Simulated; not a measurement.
# Si3N4 (P6_3/m): V_N, q = +1

Wanted: the geometry of V_N at charge +1 in Si3N4 (P6_3/m), and the states that it brings. We take a cell of 126 host atoms with 1 N taken out.

Method: plane-wave PAW DFT, PBEsol and HSE06; relaxation and single points of a defect supercell at fixed charge in a uniform background.

### 1. The starting structure

The cell holds 125 atoms: 54 Si and 71 N. Cell: a = 13.206 Å, b = 13.206 Å, c = 8.731 Å, α = 90.0°, β = 90.0°, γ = 120.0°. It derives from Si3N4 (space group P6_3/m). Nearest the centre at fractional (0.576, 0.453, 0.583): Si59 at 1.74 Å, Si100 at 1.74 Å, Si56 at 1.74 Å, N62 at 2.78 Å, N81 at 2.82 Å, N122 at 2.82 Å, N74 at 2.82 Å, N115 at 2.82 Å. The cell carries charge +1.

Screening for the image-charge correction: ε∞ = (4.29, 4.29, 4.37), ε0 = (8.29, 8.29, 8.25), computed on the host (DFPT, PBEsol).

The cell's shortest repeat is 8.7 Å.

### 2. Geometry, PBEsol

Random displacements of about 0.04 Å break the site symmetry at the start, so that the relaxation can reach a distorted minimum if there is one. Forces are taken at one point at (¼, ¼, ¼). The cell holds 1 electron fewer than the neutral one, with a uniform background that keeps it neutral on the whole.

Input file qp1.relax/input.yaml:

```yaml
crystal:
  lattice:
    - [11.43668372, 6.60297242, 0.0]
    - [-11.43668372, 6.60297242, 0.0]
    - [0.0, 0.0, 2.91025635]
  atoms:
    - { symbol: Si, position: [0.019501, 0.806555, 0.75] }
    - { symbol: Si, position: [0.352834, 0.473222, 0.75] }
    - { symbol: Si, position: [0.686167, 0.139889, 0.75] }
    - { symbol: Si, position: [0.212945, 0.019501, 0.25] }
    - { symbol: Si, position: [0.546278, 0.686167, 0.25] }
    - { symbol: Si, position: [0.879612, 0.352834, 0.25] }
    - { symbol: Si, position: [0.139889, 0.453722, 0.25] }
    - { symbol: Si, position: [0.473222, 0.120388, 0.25] }
    - { symbol: Si, position: [0.806555, 0.787055, 0.25] }
    - { symbol: Si, position: [0.193445, 0.212945, 0.75] }
    - { symbol: Si, position: [0.526778, 0.879612, 0.75] }
    - { symbol: Si, position: [0.860111, 0.546278, 0.75] }
    - { symbol: Si, position: [0.120388, 0.647166, 0.75] }
    - { symbol: Si, position: [0.453722, 0.313833, 0.75] }
    - { symbol: Si, position: [0.787055, 0.980499, 0.75] }
    - { symbol: Si, position: [0.313833, 0.860111, 0.25] }
    - { symbol: Si, position: [0.647166, 0.526778, 0.25] }
    - { symbol: Si, position: [0.980499, 0.193445, 0.25] }
    - { symbol: "N", position: [0.0, 0.666667, 0.75] }
    - { symbol: "N", position: [0.333333, 0.333333, 0.75] }
    - { symbol: "N", position: [0.666667, 0.0, 0.75] }
    - { symbol: "N", position: [0.0, 0.333333, 0.25] }
    - { symbol: "N", position: [0.333333, 0.0, 0.25] }
    - { symbol: "N", position: [0.666667, 0.666667, 0.25] }
    - { symbol: "N", position: [0.213458, 0.456533, 0.75] }
    - { symbol: "N", position: [0.546792, 0.123199, 0.75] }
    - { symbol: "N", position: [0.880125, 0.789866, 0.75] }
    - { symbol: "N", position: [0.090259, 0.880125, 0.25] }
    - { symbol: "N", position: [0.423592, 0.546792, 0.25] }
    - { symbol: "N", position: [0.756926, 0.213458, 0.25] }
    - { symbol: "N", position: [0.123199, 0.576408, 0.25] }
    - { symbol: "N", position: [0.456533, 0.243074, 0.25] }
    - { symbol: "N", position: [0.789866, 0.909741, 0.25] }
    - { symbol: "N", position: [0.210134, 0.090259, 0.75] }
    - { symbol: "N", position: [0.543467, 0.756926, 0.75] }
    - { symbol: "N", position: [0.876801, 0.423592, 0.75] }
    - { symbol: "N", position: [0.119875, 0.210134, 0.25] }
    - { symbol: "N", position: [0.453208, 0.876801, 0.25] }
    - { symbol: "N", position: [0.786542, 0.543467, 0.25] }
    - { symbol: "N", position: [0.243074, 0.786542, 0.75] }
    - { symbol: "N", position: [0.576408, 0.453208, 0.75] }
    - { symbol: "N", position: [0.909741, 0.119875, 0.75] }
  supercell: [1, 1, 3]
  defects: [{ vacancy: 82 }]
total_charge: 1
basis:
  ecutwfc: 420
  xc_grid: 2
hamiltonian:
  xc: pbesol
  pseudopotentials: { kind: paw, paw: { folder: soft_1 }, xc_functional: pbe }
kpoints:
  mp_grid: { grid: [1, 1, 1], shift: [0.25, 0.25, 0.25] }
scf:
  occupations: { method: fixed }
  max_iter: 100
output:
  forces: true
  charged_corrections:
    epsilon: [4.29, 4.29, 4.37]
    static_epsilon: [8.29, 8.29, 8.25]
    defect_position: [0.576408, 0.453209, 0.583333]
relax:
  f_tol: 0.02
  max_steps: 60
  random_displacement: { amplitude: 0.04, seed: 7372 }
checkpoint:
  write: "../qp1.relax.run"
  compress: false
  write_wavefunctions: true
  write_every: 100000
```

Launch:

```console
$ dft run input.yaml --threads 32 --pin off --max-ram 84787MiB --backend cuda --events-out ev --progress --plain --runs-dir out --max-vram 78GiB
```

Numbers of over 12 decimals in the logs are rounded to 6 here.

What it wrote:

```text
[... repeated set-up lines and file paths are left out, and long positions are rounded to six places ...]
Engine: dft, aarch64-unknown-linux-gnu
Pseudopotentials: kind: paw
Pseudopotential: Si, paw, valence charge 4, recommended cutoff 420 eV (normal), soft_1/Si.paw
Pseudopotential: N, paw, valence charge 5, recommended cutoff 420 eV (normal), soft_1/N.paw
Functional definition: PBEsol
  exchange = pbesol_x
  correlation = pbesol_c
[...]
Crystal: 125 atoms, lattice volume = 1318.627 Å³
Basis set: ecut = 420 eV, 25805 PW (Γ), exchange–correlation on 180×180×120 points (8 copies of the dense FFT grid, shifted against one another)
Bands: 410, of which v1, the nominal top of the filled ones, is band 285 counted from 1 (284 counted from 0)
Symmetry: 1 space group operations
k-points: 1
Non-local potential: Si, projectors of the file, l = 0: 2, l = 1: 2, l = 2: 1
Non-local potential: N, projectors of the file, l = 0: 2, l = 1: 2, l = 2: 1
PAW form: soft (Blöchl's): semilocal exchange-correlation on the pseudo side does not see the compensation charge
PAW frozen core: Si, regenerated for the run's functional, and the local potential with it (the file was generated under x = pbe(κ = 0.804, μ = 0.219515), c = pbe(β = 0.066725))
PAW frozen core: N, regenerated for the run's functional, and the local potential with it (the file was generated under x = pbe(κ = 0.804, μ = 0.219515), c = pbe(β = 0.066725))
PAW one-centre angular grid: Si, 110 points (default); XC on 64 Gauss nodes
PAW one-centre angular grid: N, 110 points (default); XC on 64 Gauss nodes
Initial density: superposition of atomic densities (chi_scale 0.1, normalization cell, long waves kept (reshape's long-wave potential 0.19 eV rms))
Initial wavefunctions: pseudopotential atomic-orbital guess
[...]
Functional: x = pbesol(κ = 0.804, μ = 0.123457), c = pbesol(β = 0.046)
SCF iter   1: F=—  HF=-60684.567749 eV  |Δ(HF+E_count)|=         —  Δρ=1.49e-1  dr2=3.10e2  Hψ=1623
preconditioner: auto → Resta (q_TF=auto, 2.372 Å⁻¹)  ε∞=3.5  [insulator: Δε(μ)=3.797 eV  Ē_g=15.317 eV  n_scr=282 (ndim 8)  ℏωp=24.4 eV  f_vac=0.009  ε∞_Penn≈3.5]
SCF iter   2: F=—  HF=-60590.617870 eV  |Δ(HF+E_count)|=    9.39e1  Δρ=4.83e-2  dr2=1.75e1  Hψ=927
[...]
SCF iter   9: F=-60586.791160 eV  HF=-60586.791157 eV  |Δ(HF+E_count)|=   1.92e-5  Δρ=1.90e-5  dr2=5.21e-6  Hψ=1485
SCF 1 converged in 9 iterations: F = -60586.791160 eV  dr2 = 5.21e-6
  greatest PAW one-centre occupation: 0.795 electrons in one spin orbital (limit 2), on the N atom at site 114 (counted from 0), in its partial waves of l = 0
relax step   1: F+E_penalty+E_count = -60586.79116031 eV  Δ(F+E_penalty+E_count) = +0.000e0 eV  max|allowed force component| = 2.489e0 eV/Å  Δτ_max = 0.0000 Å  (9 SCF iters, dr2 threshold 1.00e-5 eV, accepted)
[... the SCF cycles and remarks between the steps are left out from here to the last step ...]
relax step   2: F+E_penalty+E_count = -60589.09325057 eV  Δ(F+E_penalty+E_count) = -2.302e0 eV  max|allowed force component| = 1.709e0 eV/Å  Δτ_max = 0.0476 Å  (5 SCF iters, dr2 threshold 1.00e-4 eV, accepted)
relax step   3: F+E_penalty+E_count = -60590.34898739 eV  Δ(F+E_penalty+E_count) = -1.256e0 eV  max|allowed force component| = 1.281e-1 eV/Å  Δτ_max = 0.0463 Å  (5 SCF iters, dr2 threshold 1.00e-4 eV, accepted)
relax step   4: F+E_penalty+E_count = -60590.35271246 eV  Δ(F+E_penalty+E_count) = -3.725e-3 eV  max|allowed force component| = 5.986e-2 eV/Å  Δτ_max = 0.0097 Å  (5 SCF iters, dr2 threshold 1.03e-6 eV, accepted)
relax step   5: F+E_penalty+E_count = -60590.35349863 eV  Δ(F+E_penalty+E_count) = -7.862e-4 eV  max|allowed force component| = 4.983e-2 eV/Å  Δτ_max = 0.0241 Å  (6 SCF iters, accepted)
relax step   6: F+E_penalty+E_count = -60590.35388448 eV  Δ(F+E_penalty+E_count) = -3.859e-4 eV  max|allowed force component| = 1.382e-2 eV/Å  Δτ_max = 0.0037 Å  (5 SCF iters, dr2 threshold 5.42e-7 eV, accepted)
[...]
iter 1 solved again at ethr=1.10e-11 eV; its pass at ethr=3.10e-3 eV (dr2=6.28e-8 eV) is discarded
SCF iter   1: F=—  HF=-60590.354171 eV  |Δ(HF+E_count)|=         —  Δρ=2.44e-6  dr2=6.53e-8  Hψ=1195
[...]
SCF iter   2: F=—  HF=-60590.353885 eV  |Δ(HF+E_count)|=   2.87e-4  Δρ=1.16e-6  dr2=1.76e-8  Hψ=1269
SCF iter   3: F=-60590.353885 eV  HF=-60590.353885 eV  |Δ(HF+E_count)|=   2.82e-9  Δρ=6.33e-7  dr2=6.20e-9  Hψ=990
SCF 7 converged in 3 iterations: F = -60590.353885 eV  dr2 = 6.20e-9
relax step   7: F+E_penalty+E_count = -60590.35388451 eV  Δ(F+E_penalty+E_count) = -2.811e-8 eV  max|allowed force component| = 1.381e-2 eV/Å  Δτ_max = 0.0000 Å  (3 SCF iters, accepted)
[...]
NSCF: frozen V_eff on 1 k-points
the band table was solved once a step of the walk had ended and its energy, with any forces and stress, was formed, with the checks that follow a solve (2968 applications of the Hamiltonian). They found nothing against the state; [...]
SCF converged after 3 iterations
Free energy (F): -60590.353885 eV
Harris-Foulkes:  -60590.353885 eV  (|F-HF|=2.96e-9)
Internal energy: -60590.353885 eV  (E = F + TS)
E sigma→0 (E₀):  -60590.353885 eV
Fermi energy:    7.841021 eV
--- Per-component energies (eV) ---
  E_band       = 445.693589
  E_kinetic    = 11791.123364
  E_local      = -18284.836701  (includes V_loc(G=0)·N_el)
  E_nonlocal   = 3632.676741
  E_hartree    = 6459.407672
  E_xc         = -7299.927457
  E_vxc        = -8037.091478  (∫ρ·V_xc dr)
  E_paw        = -35669.202100  (= ΣΔE_a)
  E_vpaw       = -1575.057396  (= ΣTr[D̂ρ^β])
  E_aug_tail   = 0.063569  (compensation charges beyond the density's cutoff)
  E_ewald      = -21223.358265
  E_core_change = 3.699294  (= ΣΔE_core)
  E_smearing   = -0.000000  (= −TS)
  E_closure    = 0.000000  (closes the sum)
  E_deformation_potential = 16.194946  (in the stress; not in F)
  Σ components = -60590.353885   (vs F -60590.353885, Δ=0.00e0)
--- Forces (eV/Å), atoms counted from 1 ---
  atom   1  Si     0.00056471    -0.00283950    -0.00079894
  atom   2  Si     0.00040576    -0.00451478    -0.00121192
  [... 4 atoms left out ...]
  [... 119 more lines of this table ...]
  max |Σ_I F_I| component: 1.52e-5 eV/Å
--- Charged-cell corrections in eV (Makov–Payne, q = +1.000 e, ε = [8.290, 8.290, 8.250]) ---
  F (periodic)     = -60590.353885  (uncorrected; the corrections below are reported, never added to it)
  E_corr1          = +0.218290  (monopole, q²α_M/2ε̄L, of the cell on which ε is isotropic)
  F Makov-Payne    = -60590.135595  (F + E_corr1; no measured alignment; for a localised charge, not one spread in a band: unchecked)
  no potential alignment in this run, which stands beside a crystal: run the host's input off dft write-host-input, and read the two finished runs by dft place-levels (neither reads a slab, a wire or a sheet, whose cell leaves a vacuum)
--- Band table (eV) ---
  k-point 0: bands = ["-9.8692", "-9.7143", "-9.6693", "-9.2448", "-9.1836", "-9.1592", "-9.0831", "-9.0415", "-8.8981", "-8.7869", [... rest cut ...]
--- Relaxed structure (7 steps of the walk, 7 accepted, 0 SCFs on fresh bases) ---
  F+E_penalty+E_count = -60590.35388451 eV   max|allowed force component| = 1.381e-2 eV/Å
  atoms:
    - { symbol: Si, position: [0.018847, 0.806231, 0.250001] }
    - { symbol: Si, position: [0.352806, 0.472888, 0.249676] }
    [... 4 atoms left out ...]
  [... 119 more lines of this table ...]
```

Wall time 5.7 s (1 × NVIDIA GB200 with 32 threads of Arm Neoverse V2, shared host); peak memory 1.6 GiB; 21 s of CPU time.

Step by step:

```csv
step,energy less that of the first step (eV),largest force component (eV/Å)
1,0.0000,2.4891
2,-2.3021,1.7086
3,-3.5578,0.1281
4,-3.5616,0.0599
5,-3.5623,0.0498
6,-3.5627,0.0138
7,-3.5627,0.0138
```

The atoms that moved most (Å, from the sites as typed, ahead of the random displacement):

```csv
atom,dx,dy,dz,length
Si56,0.004,-0.081,0.000,0.081
N115,0.020,0.049,-0.008,0.054
N74,0.019,0.049,0.008,0.053
N81,0.007,-0.045,0.020,0.050
N122,0.007,-0.045,-0.020,0.049
N76,0.010,0.035,0.000,0.036
N62,-0.007,0.029,0.000,0.030
Si44,-0.028,0.011,0.000,0.030
```

The largest force component ends at 0.0138 eV/Å, within the tolerance of 0.02 eV/Å. The energy fell by 3.56 eV, counted from the randomly displaced start.

The atoms nearest to the centre after the run:

```csv
atom,distance (Å)
Si100,1.726
Si59,1.728
Si56,1.823
N62,2.759
N122,2.777
N81,2.778
N115,2.782
N74,2.783
N107,2.832
N66,2.833
```

### 3. Single point on the relaxed structure

The energy is taken again at the zone centre alone, on the same structure.

The sampling is now the zone centre alone.

Input file qp1.gamma/input.yaml:

```yaml
crystal:
  checkpoint: "../qp1.relax.run"
  host: checkpoint
total_charge: 1
basis:
  ecutwfc: 420
  xc_grid: 2
hamiltonian:
  xc: pbesol
  pseudopotentials: { kind: paw, paw: { folder: soft_1 }, xc_functional: pbe }
kpoints:
  mp_grid: { grid: [1, 1, 1] }
scf:
  occupations: { method: fixed }
  max_iter: 100
output:
  forces: true
  charged_corrections:
    epsilon: [4.29, 4.29, 4.37]
    static_epsilon: [8.29, 8.29, 8.25]
    defect_position: [0.576408, 0.453209, 0.583333]
  eigenvalues: true
checkpoint:
  read: "../qp1.relax.run"
  write: "../qp1.gamma.run"
  compress: false
  write_wavefunctions: false
  write_every: 100000
```

What it wrote:

```text
[...]
crystal.checkpoint: the structure is that of <dir>, a `relax` run, at its step 7: its result, under pbesol at a charge of 1 e; 125 atoms read, 0 with a starting moment; crystal.structure_sha256 for this input is
[...]
device memory: the entry about to start is reckoned to put 4.3 GiB on a device that reports 170.1 GiB free (of which the cap on the GPU budget leaves the run 78.0 GiB)
GPU FFT provider: cuFFT
GPU libraries: cuBLAS 13.8.1, cuFFT 12.4.0, cuSOLVER 12.3.2
GPU matrix products: emulated (plane waves: as basis.precision tells), large ones in fixed point in workspaces of 1.00 GiB
Crystal: 125 atoms, lattice volume = 1318.627 Å³
Basis set: ecut = 420 eV, 25805 PW (Γ), exchange–correlation on 180×180×120 points (8 copies of the dense FFT grid, shifted against one another)
Bands: 410, of which v1, the nominal top of the filled ones, is band 285 counted from 1 (284 counted from 0)
Symmetry: 1 space group operations
[...]
k-points: 1
[...]
GPU buffer pool allocated for 486000 grid points (all kernels)
GPU transforms: local potential and band sums: pruned to the plane-wave sphere, on 90×90×60
[...]
SCF iter   7: F=-60587.770491 eV  HF=-60587.770491 eV  |Δ(HF+E_count)|=   1.30e-7  Δρ=1.85e-6  dr2=4.44e-8  Hψ=3176
SCF 1 converged in 7 iterations: F = -60587.770491 eV  dr2 = 4.44e-8
[...]
SCF converged after 7 iterations
Free energy (F): -60587.770491 eV
[...]
Internal energy: -60587.770491 eV  (E = F + TS)
E sigma→0 (E₀):  -60587.770491 eV
Fermi energy:    7.917326 eV
[...]
--- Forces (eV/Å), atoms counted from 1 ---
  atom   1  Si    -0.00152842     0.05875696     0.00132187
  atom   2  Si    -0.01450858     0.05385201     0.00646426
  [... 4 atoms left out ...]
  [... 119 more lines of this table ...]
  max |Σ_I F_I| component: 4.57e-5 eV/Å
[...]
F Makov-Payne    = n/a  (the rows are of the electrons' constant alone; dft place-levels tells what screens the charge)
[...]
--- Band table (eV) ---
[...]
```

The job ended after 2.3 s (1 × NVIDIA GB200 with 32 threads; peak memory 1.3 GiB; 3.6 s of CPU time).

Under PBEsol at the zone centre alone the largest force component on this structure is 0.16 eV/Å, so it isn't at rest in these settings. Filled and empty levels lie 2.54 eV apart.

### 4. Levels and charges at this geometry

This run also reports how far each state near the gap is spread.

The sampling is now one point at (¼, ¼, ¼).

qp1.quarter/input.yaml, as its differences from qp1.gamma/input.yaml of step 3:

```diff
@@ -11,3 +11,3 @@
 kpoints:
-  mp_grid: { grid: [1, 1, 1] }
+  mp_grid: { grid: [1, 1, 1], shift: [0.25, 0.25, 0.25] }
 scf:
@@ -22,5 +22,6 @@
   eigenvalues: true
+  eigenstates: { localisation: true }
 checkpoint:
   read: "../qp1.relax.run"
-  write: "../qp1.gamma.run"
+  write: "../qp1.quarter.run"
   compress: false
```

What it wrote:

```text
[...]
GPU FFT provider: cuFFT
GPU libraries: cuBLAS 13.8.1, cuFFT 12.4.0, cuSOLVER 12.3.2
[...]
Crystal: 125 atoms, lattice volume = 1318.627 Å³
Basis set: ecut = 420 eV, 25805 PW (Γ), exchange–correlation on 180×180×120 points (8 copies of the dense FFT grid, shifted against one another)
Bands: 410, of which v1, the nominal top of the filled ones, is band 285 counted from 1 (284 counted from 0)
Symmetry: 1 space group operations
[...]
k-points: 1
[...]
GPU buffer pool allocated for 486000 grid points (all kernels)
[...]
SCF iter   1: F=—  HF=-60590.353885 eV  |Δ(HF+E_count)|=         —  Δρ=6.33e-7  dr2=6.20e-9  Hψ=958
[...]
SCF iter   2: F=-60590.353885 eV  HF=-60590.353885 eV  |Δ(HF+E_count)|=   1.98e-9  Δρ=4.03e-7  dr2=2.90e-9  Hψ=843
SCF 1 converged in 2 iterations: F = -60590.353885 eV  dr2 = 2.90e-9
[...]
SCF converged after 2 iterations
Free energy (F): -60590.353885 eV
[...]
Internal energy: -60590.353885 eV  (E = F + TS)
E sigma→0 (E₀):  -60590.353885 eV
Fermi energy:    7.841022 eV
[...]
--- Forces (eV/Å), atoms counted from 1 ---
  atom   1  Si     0.00056724    -0.00284106    -0.00079795
  atom   2  Si     0.00040782    -0.00451767    -0.00121291
  [... 4 atoms left out ...]
  [... 119 more lines of this table ...]
  max |Σ_I F_I| component: 1.37e-5 eV/Å
[...]
--- Band table (eV) ---
[...]
```

The job ended after 1.8 s (1 × NVIDIA GB200 with 32 threads; peak memory 1.5 GiB).

States next to the filling edge at the first k-point, on the run's own zero (eigenstates.tsv). The participation number counts the atoms that a state is spread over, of 125; bands count from 0.

```csv
spin,band,energy (eV),occupation,participation,largest share on,share
both,279,7.551,2.00,21.1,N19,0.09
both,280,7.595,2.00,60.3,N64,0.04
both,281,7.634,2.00,37.4,N103,0.05
both,282,7.751,2.00,29.5,N105,0.06
both,283,7.771,2.00,66.5,N104,0.04
both,284,7.841,2.00,40.3,N63,0.06
both,285,10.361,0.00,6.8,Si100,0.26
both,286,10.482,0.00,7.2,Si56,0.31
both,287,12.275,0.00,24.6,Si56,0.11
both,288,12.640,0.00,106.3,Si46,0.02
both,289,12.688,0.00,109.3,Si52,0.02
```

Under PBEsol at one point at (¼, ¼, ¼), the highest filled state is spread over 40 of 125 atoms, and the lowest empty one, 2.52 eV above it, is spread over 7 of 125 atoms.

### 5. Single point

The relaxed structure is kept and the sampling changed to a 2×2×2 shifted mesh.

The sampling is now a 2×2×2 shifted mesh.

qp1.mesh/input.yaml, as its differences from qp1.quarter/input.yaml of step 4:

```diff
@@ -11,3 +11,3 @@
 kpoints:
-  mp_grid: { grid: [1, 1, 1], shift: [0.25, 0.25, 0.25] }
+  mp_grid: { grid: [2, 2, 2], shift: [0.5, 0.5, 0.5] }
 scf:
@@ -22,6 +22,5 @@
   eigenvalues: true
-  eigenstates: { localisation: true }
 checkpoint:
   read: "../qp1.relax.run"
-  write: "../qp1.quarter.run"
+  write: "../qp1.mesh.run"
   compress: false
```

What it wrote:

```text
[...]
GPU FFT provider: cuFFT
GPU libraries: cuBLAS 13.8.1, cuFFT 12.4.0, cuSOLVER 12.3.2
[...]
Crystal: 125 atoms, lattice volume = 1318.627 Å³
Basis set: ecut = 420 eV, 25805 PW (Γ), exchange–correlation on 180×180×120 points (8 copies of the dense FFT grid, shifted against one another)
Bands: 410, of which v1, the nominal top of the filled ones, is band 285 counted from 1 (284 counted from 0)
Symmetry: 1 space group operations
[...]
k-points: 4 of 8 (time reversal used)
[...]
GPU buffer pool allocated for 486000 grid points (all kernels)
[...]
SCF iter   4: F=-60590.354544 eV  HF=-60590.354544 eV  |Δ(HF+E_count)|=   6.53e-9  Δρ=1.36e-6  dr2=3.09e-8  Hψ=11601
SCF 1 converged in 4 iterations: F = -60590.354544 eV  dr2 = 3.09e-8
[...]
SCF converged after 4 iterations
Free energy (F): -60590.354544 eV
[...]
Internal energy: -60590.354544 eV  (E = F + TS)
E sigma→0 (E₀):  -60590.354544 eV
Fermi energy:    7.935493 eV
[...]
--- Forces (eV/Å), atoms counted from 1 ---
  atom   1  Si     0.00028335    -0.00196730    -0.00094561
  atom   2  Si     0.00271208    -0.00590311    -0.00246912
  [... 4 atoms left out ...]
  [... 119 more lines of this table ...]
  max |Σ_I F_I| component: 1.55e-5 eV/Å
[...]
--- Band table (eV) ---
[...]
```

Wall time 2.4 s (1 × NVIDIA GB200 with 32 threads); peak memory 1.4 GiB; 7.6 s of CPU time.

Under PBEsol at a 2×2×2 shifted mesh the largest force component on this structure is 0.01 eV/Å. Filled and empty levels lie 2.42 eV apart.

(Part 1 of 2 ends here.)

[Logs are printed without paths, hosts, clocks, repeated set-up lines and the standing remarks that a program may print on its own settings, such as how far it seeks lower states.]

[Hosts, paths, dates, database ids (printed as entryN), source tags and the programs' standing remarks are cut or masked in the printed files.]

[A defect's name tells the site on which it was built; relaxed atoms can leave that site.]

[For some hosts the program warned that the k-mesh of the response run may be too coarse for force constants and the static dielectric constant; such warnings are not shown here.]
